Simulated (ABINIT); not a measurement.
# A GW run on LiBr (P6_3mc) in ABINIT, with inputs changed, part 2 of 2

What do changed inputs do to GW on LiBr (P6_3mc)?

ABINIT 10.8.3; LDA and many-body steps on it, plane waves. Known limits of the many-body steps: not at the basis limit; no spin-orbit coupling; coarse k mesh.

So far. Step 2 (Screening, 3×3×2 mesh, 43 bands, screening to 87.1 eV): Local fields lower ε∞ by 16 %. On a Γ-centred mesh this coarse the value itself is usually too large, while a short band sum pulls it down. Step 3 (Base): The gap on the mesh goes from 4.63 eV to 6.98 eV, a correction of +2.35 eV.

**6. Exchange cutoff**

Level of this step: G0W0 on LDA, plane waves, norm-conserving pseudopotentials (ABINIT).

The input, run.abi:

```
acell 3*1.0 Angstrom
rprim 
  4.139870978409 -0.000000000002 0.000000000000
  -2.069935489203 3.585233435693 0.000000000000
  0.000000000000 0.000000000000 6.693291490000
ntypat 2
znucl 3 35
natom 4
typat 1 1 2 2
xred 
  0.666666666667 0.333333333333 0.876875240000
  0.333333333333 0.666666666667 0.376875240000
  0.666666666667 0.333333333333 0.498122760000
  0.333333333333 0.666666666667 0.998122760000
pp_dirpath "pseudos"
pseudos "Li.upf, Br.upf"
ecut 33
ngkpt 3 3 2
nshiftk 1
shiftk 0 0 0
kptopt 1
chksymbreak 0
istwfk *1
occopt 1
irdwfk 1
optdriver 4
nband 43
gwcalctyp 0
ecutsigx 5
symsigma 1
nkptgw 1
kptgw 
  0.0000000000 0.0000000000 0.0000000000
bdgw 
  8 12
ecuteps 3.2
irdscr 1
ppmodel 1
indata_prefix "in"
outdata_prefix "out"
tmpdata_prefix "tmp"
```

Command:

```sh
> OMP_NUM_THREADS=1 mpirun -n 4 abinit run.abi > log
```

The log of the run:

```text
.Version 10.8.3 of ABINIT. v10.8.2 released Aug 2026.

 Symmetries : space group P6_3 m c (#186); Bravais hP (primitive hexag.)
[... echo of the input left out ...]
== DATASET  1 ==================================================================
-   mpi_nproc: 4, omp_nthreads: 1 (-1 if OMP is not activated)

--- !DatasetInfo
iteration_state: {dtset: 1, }
dimensions: {natom: 4, nkpt: 6, mband: 43, nsppol: 1, nspinor: 1, nspden: 1, mpw: 6102, }
cutoff_energies: {ecut:  33.0, pawecutdg:  -1.0, }
electrons: {nelect:   2.00000000E+01, charge:   0.00000000E+00, occopt:   1.00000000E+00, tsmear:   1.00000000E-02, }

 SIGMA: Calculation of the GW corrections

 Based on a program developped by R.W. Godby, V. Olevano, G. Onida, and L. Reining.
 Incorporated in ABINIT by V. Olevano, G.-M. Rignanese, and M. Torrent.
.Using double precision arithmetic ; gwpc =  8

[... cell and pseudopotentials left out ...]
--------------------------------------------------------------------------------

 ==== K-mesh for the wavefunctions ====
 Number of points in the irreducible wedge :     6
[... list of points left out ...]
 Together with 12 symmetry operations and time-reversal symmetry
 yields    18 points in the full Brillouin Zone.

 ==== Q-mesh for screening function ====
 Number of points in the irreducible wedge :     6
[... list of points left out ...]
 Together with 12 symmetry operations and time-reversal symmetry
 yields    18 points in the full Brillouin Zone.

 vcoul_init : cutoff-mode = AUXILIARY_FUNCTION
 q-points for optical limit:   1
     1)      0.000010    0.000020    0.000030
 setmesh: FFT mesh size selected  =    27x   27x   48
          total number of points  =        34992

 Number of electrons calculated from density =   20.0000; Expected =   20.0000
[...]
number of q-points in IBZ                           6
 number of symmetry operations                      12
 number of k-points in BZ                           18
 number of q-points in BZ                           18
 number of frequencies for dSigma/dE                 9
 frequency step for dSigma/dE [eV]                0.25
 number of omega for Sigma on real axis              0
 max omega for Sigma on real axis  [eV]           0.00
 zcut for avoiding poles [eV]                     0.10

 EPSILON^-1 parameters (SCR file):
 dimension of the eps^-1 matrix on file            185
 dimension of the eps^-1 matrix used               185
 number of plane-waves for wavefunctions          6039
 number of bands                                    43
 number of q-points in IBZ                           6
 number of frequencies                               2
 number of real frequencies                          1
 number of imag frequencies                          1

 matrix elements of self-energy operator (all in [eV])

 Perturbative Calculation

--- !SelfEnergy_ee
iteration_state: {dtset: 1, }
kpoint     : [   0.000,    0.000,    0.000, ]
spin       : 1
KS_gap     :    4.634
QP_gap     :    7.066
Delta_QP_KS:    2.432
data: !SigmaeeData |
     Band     E0 <VxcDFT>   SigX SigC(E0)      Z dSigC/dE  Sig(E)    E-E0       E
        8  -1.089 -12.919 -16.537   2.452   0.819  -0.221 -13.874  -0.954  -2.043
        9  -1.089 -12.919 -16.537   2.452   0.819  -0.221 -13.874  -0.954  -2.043
       10  -1.047 -12.934 -16.488   2.403   0.820  -0.220 -13.877  -0.944  -1.991
       11   3.587  -7.533  -3.194  -2.601   0.856  -0.168  -6.045   1.488   5.075
       12   5.619  -8.015  -3.291  -2.632   0.852  -0.174  -6.234   1.781   7.400

== END DATASET(S) ==============================================================
================================================================================

 -outvars: echo values of variables after computation  --------
           etotal      0.0000000000E+00
            nband          43
             nkpt           6
          spgroup         186
 [... the other variables as echoed above ...]

 Calculation completed.
```

Elapsed: 2.4 s, on 4 MPI ranks of Arm Neoverse V2, shared host; peak memory 0.16 GiB; 9.1 s of CPU time.

Numbers from this step:

| Property | Result |
| --- | --- |
| G0W0 gap on the points computed | 7.066 eV |
| starting gap on the mesh | 4.634 eV |
| k of the valence top | 0, 0, 0 |
| k of the conduction bottom | 0, 0, 0 |
| Z at the valence top | 0.82 |
| Z at the conduction bottom | 0.856 |
| least direct G0W0 gap on the computed points | 7.066 eV |

**7. Broadening of the poles**

run.abi: that of step 6 with these lines changed.

```diff
@@ -28,3 +28,3 @@
 gwcalctyp 0
-ecutsigx 5
+ecutsigx 33
 symsigma 1
@@ -38,2 +38,3 @@
 ppmodel 1
+zcut 1.0 eV
 indata_prefix "in"
```

The log of the run:

```text
.Version 10.8.3 of ABINIT. v10.8.2 released Aug 2026.

 Symmetries : space group P6_3 m c (#186); Bravais hP (primitive hexag.)
[... echo of the input left out ...]
== DATASET  1 ==================================================================
-   mpi_nproc: 4, omp_nthreads: 1 (-1 if OMP is not activated)

--- !DatasetInfo
iteration_state: {dtset: 1, }
dimensions: {natom: 4, nkpt: 6, mband: 43, nsppol: 1, nspinor: 1, nspden: 1, mpw: 6102, }
cutoff_energies: {ecut:  33.0, pawecutdg:  -1.0, }
[...]
10  -1.047 -12.934 -16.521   2.403   0.820  -0.220 -13.905  -0.971  -2.018
       11   3.587  -7.533  -3.325  -2.601   0.856  -0.168  -6.157   1.376   4.963
       12   5.619  -8.015  -3.455  -2.632   0.852  -0.173  -6.372   1.643   7.262

== END DATASET(S) ==============================================================
================================================================================

 -outvars: echo values of variables after computation  --------
           etotal      0.0000000000E+00
            nband          43
             nkpt           6
          spgroup         186
 [... the other variables as echoed above ...]

 Calculation completed.
```

Elapsed: 2.5 s, on 4 MPI ranks; peak memory 0.16 GiB.

Numbers from this step:

```
G0W0 gap on the points computed              : 6.981 eV
starting gap on the mesh                     : 4.634 eV
k of the valence top                         : 0, 0, 0
k of the conduction bottom                   : 0, 0, 0
least direct G0W0 gap on the computed points : 6.981 eV
```

Against G0W0 in ABINIT (3×3×2 mesh, 43 bands, screening to 87.1 eV, Godby-Needs plasmon pole), the gap moves by +0.000 eV.

**8. Fewer bands in the self-energy**

run.abi: that of step 7 with these lines changed.

```diff
@@ -26,3 +26,3 @@
 optdriver 4
-nband 43
+nband 20
 gwcalctyp 0
@@ -38,3 +38,2 @@
 ppmodel 1
-zcut 1.0 eV
 indata_prefix "in"
```

The log of the run:

```text
.Version 10.8.3 of ABINIT. v10.8.2 released Aug 2026.

 Symmetries : space group P6_3 m c (#186); Bravais hP (primitive hexag.)
[... echo of the input left out ...]
== DATASET  1 ==================================================================
-   mpi_nproc: 4, omp_nthreads: 1 (-1 if OMP is not activated)

--- !DatasetInfo
iteration_state: {dtset: 1, }
dimensions: {natom: 4, nkpt: 6, mband: 20, nsppol: 1, nspinor: 1, nspden: 1, mpw: 6102, }
cutoff_energies: {ecut:  33.0, pawecutdg:  -1.0, }
electrons: {nelect:   2.00000000E+01, charge:   0.00000000E+00, occopt:   1.00000000E+00, tsmear:   1.00000000E-02, }

 SIGMA: Calculation of the GW corrections

 Based on a program developped by R.W. Godby, V. Olevano, G. Onida, and L. Reining.
 Incorporated in ABINIT by V. Olevano, G.-M. Rignanese, and M. Torrent.
.Using double precision arithmetic ; gwpc =  8

[... cell and pseudopotentials left out ...]
--------------------------------------------------------------------------------

 ==== K-mesh for the wavefunctions ====
 Number of points in the irreducible wedge :     6
[... list of points left out ...]
 Together with 12 symmetry operations and time-reversal symmetry
 yields    18 points in the full Brillouin Zone.

 ==== Q-mesh for screening function ====
 Number of points in the irreducible wedge :     6
[... list of points left out ...]
 Together with 12 symmetry operations and time-reversal symmetry
 yields    18 points in the full Brillouin Zone.

 vcoul_init : cutoff-mode = AUXILIARY_FUNCTION
 q-points for optical limit:   1
     1)      0.000010    0.000020    0.000030
 setmesh: FFT mesh size selected  =    36x   36x   72
          total number of points  =        93312

 Number of electrons calculated from density =   20.0000; Expected =   20.0000
[...]
number of q-points in IBZ                           6
 number of symmetry operations                      12
 number of k-points in BZ                           18
 number of q-points in BZ                           18
 number of frequencies for dSigma/dE                 9
 frequency step for dSigma/dE [eV]                0.25
 number of omega for Sigma on real axis              0
 max omega for Sigma on real axis  [eV]           0.00
 zcut for avoiding poles [eV]                     0.10

 EPSILON^-1 parameters (SCR file):
 dimension of the eps^-1 matrix on file            185
 dimension of the eps^-1 matrix used               185
 number of plane-waves for wavefunctions          6039
 number of bands                                    43
 number of q-points in IBZ                           6
 number of frequencies                               2
 number of real frequencies                          1
 number of imag frequencies                          1

 matrix elements of self-energy operator (all in [eV])

 Perturbative Calculation

--- !SelfEnergy_ee
iteration_state: {dtset: 1, }
kpoint     : [   0.000,    0.000,    0.000, ]
spin       : 1
KS_gap     :    4.634
QP_gap     :    6.805
Delta_QP_KS:    2.171
data: !SigmaeeData |
     Band     E0 <VxcDFT>   SigX SigC(E0)      Z dSigC/dE  Sig(E)    E-E0       E
        8  -1.089 -12.919 -16.584   3.072   0.830  -0.205 -13.411  -0.492  -1.580
        9  -1.089 -12.919 -16.584   3.072   0.830  -0.205 -13.411  -0.492  -1.581
       10  -1.047 -12.934 -16.521   3.050   0.831  -0.203 -13.380  -0.446  -1.493
       11   3.587  -7.533  -3.325  -2.215   0.865  -0.156  -5.808   1.725   5.311
       12   5.619  -8.015  -3.455  -2.096   0.865  -0.156  -5.884   2.131   7.750

== END DATASET(S) ==============================================================
================================================================================

 -outvars: echo values of variables after computation  --------
           etotal      0.0000000000E+00
            nband          20
             nkpt           6
          spgroup         186
 [... the other variables as echoed above ...]

 Calculation completed.
```

Elapsed: 2.2 s, on 4 MPI ranks; peak memory 0.14 GiB; 8.4 s of CPU time.

This step gave:

```
G0W0 gap on the points computed              : 6.804 eV
starting gap on the mesh                     : 4.634 eV
k of the valence top                         : 0, 0, 0
k of the conduction bottom                   : 0, 0, 0
Z at the valence top                         : 0.831
Z at the conduction bottom                   : 0.865
least direct G0W0 gap on the computed points : 6.804 eV
```

**9. Exchange cutoff of one hartree**

run.abi: that of step 8 with these lines changed.

```diff
@@ -26,5 +26,5 @@
 optdriver 4
-nband 20
+nband 43
 gwcalctyp 0
-ecutsigx 33
+ecutsigx 1
 symsigma 1
```

The log of the run:

```text
.Version 10.8.3 of ABINIT. v10.8.2 released Aug 2026.

 Symmetries : space group P6_3 m c (#186); Bravais hP (primitive hexag.)
[... echo of the input left out ...]
== DATASET  1 ==================================================================
-   mpi_nproc: 4, omp_nthreads: 1 (-1 if OMP is not activated)

--- !DatasetInfo
iteration_state: {dtset: 1, }
dimensions: {natom: 4, nkpt: 6, mband: 43, nsppol: 1, nspinor: 1, nspden: 1, mpw: 6102, }
cutoff_energies: {ecut:  33.0, pawecutdg:  -1.0, }
electrons: {nelect:   2.00000000E+01, charge:   0.00000000E+00, occopt:   1.00000000E+00, tsmear:   1.00000000E-02, }

 SIGMA: Calculation of the GW corrections

 Based on a program developped by R.W. Godby, V. Olevano, G. Onida, and L. Reining.
 Incorporated in ABINIT by V. Olevano, G.-M. Rignanese, and M. Torrent.
.Using double precision arithmetic ; gwpc =  8

[... cell and pseudopotentials left out ...]
--------------------------------------------------------------------------------

 ==== K-mesh for the wavefunctions ====
 Number of points in the irreducible wedge :     6
[... list of points left out ...]
 Together with 12 symmetry operations and time-reversal symmetry
 yields    18 points in the full Brillouin Zone.

 ==== Q-mesh for screening function ====
 Number of points in the irreducible wedge :     6
[... list of points left out ...]
 Together with 12 symmetry operations and time-reversal symmetry
 yields    18 points in the full Brillouin Zone.

 vcoul_init : cutoff-mode = AUXILIARY_FUNCTION
 q-points for optical limit:   1
     1)      0.000010    0.000020    0.000030
 setmesh: FFT mesh size selected  =    24x   24x   40
          total number of points  =        23040

 Number of electrons calculated from density =   20.0000; Expected =   20.0000
[...]
number of q-points in IBZ                           6
 number of symmetry operations                      12
 number of k-points in BZ                           18
 number of q-points in BZ                           18
 number of frequencies for dSigma/dE                 9
 frequency step for dSigma/dE [eV]                0.25
 number of omega for Sigma on real axis              0
 max omega for Sigma on real axis  [eV]           0.00
 zcut for avoiding poles [eV]                     0.10

 EPSILON^-1 parameters (SCR file):
 dimension of the eps^-1 matrix on file            185
 dimension of the eps^-1 matrix used                35
 number of plane-waves for wavefunctions          6039
 number of bands                                    43
 number of q-points in IBZ                           6
 number of frequencies                               2
 number of real frequencies                          1
 number of imag frequencies                          1

 matrix elements of self-energy operator (all in [eV])

 Perturbative Calculation

--- !SelfEnergy_ee
iteration_state: {dtset: 1, }
kpoint     : [   0.000,    0.000,    0.000, ]
spin       : 1
KS_gap     :    4.634
QP_gap     :    5.917
Delta_QP_KS:    1.283
data: !SigmaeeData |
     Band     E0 <VxcDFT>   SigX SigC(E0)      Z dSigC/dE  Sig(E)    E-E0       E
        8  -1.089 -12.919 -14.027   2.353   0.833  -0.200 -11.882   1.038  -0.051
        9  -1.089 -12.919 -14.027   2.353   0.833  -0.200 -11.882   1.038  -0.051
       10  -1.047 -12.934 -14.023   2.300   0.835  -0.198 -11.924   1.010  -0.037
       11   3.587  -7.533  -2.168  -2.692   0.858  -0.166  -5.240   2.293   5.880
       12   5.619  -8.015  -2.338  -2.684   0.854  -0.171  -5.459   2.556   8.176

== END DATASET(S) ==============================================================
================================================================================

 -outvars: echo values of variables after computation  --------
           etotal      0.0000000000E+00
            nband          43
             nkpt           6
          spgroup         186
 [... the other variables as echoed above ...]

 Calculation completed.
```

Wall time 1.9 s (4 MPI ranks); peak memory 0.13 GiB.

The run ended normally, though the input holds a fault or crude settings.

The fault put into this input: exchange cutoff of one hartree. It printed a gap of 5.92 eV, an artefact of the input.

**10. The runs together**

Times are wall times on 4 MPI ranks of Arm Neoverse V2, shared host, good to a factor of about two. A run's time includes the screening step that it read.

```tsv
run	mesh	bands	screening cutoff (eV)	DFT gap (eV)	gap on the mesh (eV)	direct (eV)	ε∞ used	time
base	3×3×2	43	87.1	4.634	6.981	6.981	2.81	8 s
smaller part of the screening matrix	3×3×2	43	43.5	4.634	6.979	6.979	2.81	7.6 s
scissors in G	3×3×2	43	87.1	4.634	7.034	7.034	2.81	8 s
exchange cutoff	3×3×2	43	87.1	4.634	7.066	7.066	2.81	7.8 s
broadening of the poles	3×3×2	43	87.1	4.634	6.981	6.981	2.81	8 s
fewer bands in the self-energy	3×3×2	20	87.1	4.634	6.804	6.804	2.81	7.7 s
```

**11. Results**

| Item | Value |
| --- | --- |
| base | 6.981 eV |
| smaller part of the screening matrix | 6.979 eV |
| scissors in G | 7.034 eV |
| exchange cutoff | 7.066 eV |
| broadening of the poles | 6.981 eV |
| fewer bands in the self-energy | 6.804 eV |
| known limits | not at the basis limit; no spin-orbit coupling; coarse k mesh |

**Reading.** Smaller part of the screening matrix: −0.002 eV against base (keys changed: ecuteps). Scissors in G: +0.053 eV against base (keys changed: mbpt_sciss). Exchange cutoff: +0.085 eV against base (keys changed: ecutsigx). Broadening of the poles: no change against base (keys changed: zcut). Fewer bands in the self-energy: −0.177 eV against base (keys changed: nband). Bands and cutoff are finite, so the gap is not at the basis limit. The miss can reach some tenths of an eV and take either sign; the mesh is an error of its own. In the G0W0 runs levels were corrected at 1 k point alone, so a gap called «on the mesh» is the least over those, and an edge elsewhere would be missed. The 3×3×2 mesh is coarse for this cell, which bears on the long-range parts of exchange and screening. The many-body steps are scalar-relativistic: spin-orbit coupling is not in them.

[Paths, hosts, dates, memory and timing lines, banners, echoed tables and standing remarks are left out of the program output.]

[Logs are printed without paths, hosts, clocks, repeated set-up lines and the standing remarks that a program may print on its own settings, such as how far it seeks lower states.]

[Runs of the session that timed out or met a known fault of the program may be left out.]

[Hosts, paths, dates, database ids (printed as entryN), source tags and the programs' standing remarks are cut or masked in the printed files.]

[G0W0 gaps are taken among the corrected bands and points alone; a level outside them can change the order at an edge.]

[Where the unnamed code stands beside ABINIT at settings called matched, ABINIT's density can come from a denser mesh and the files from another edition; pairs whose starting gaps differed by over 0.03 eV were left out, so agreement reads better than it is.]
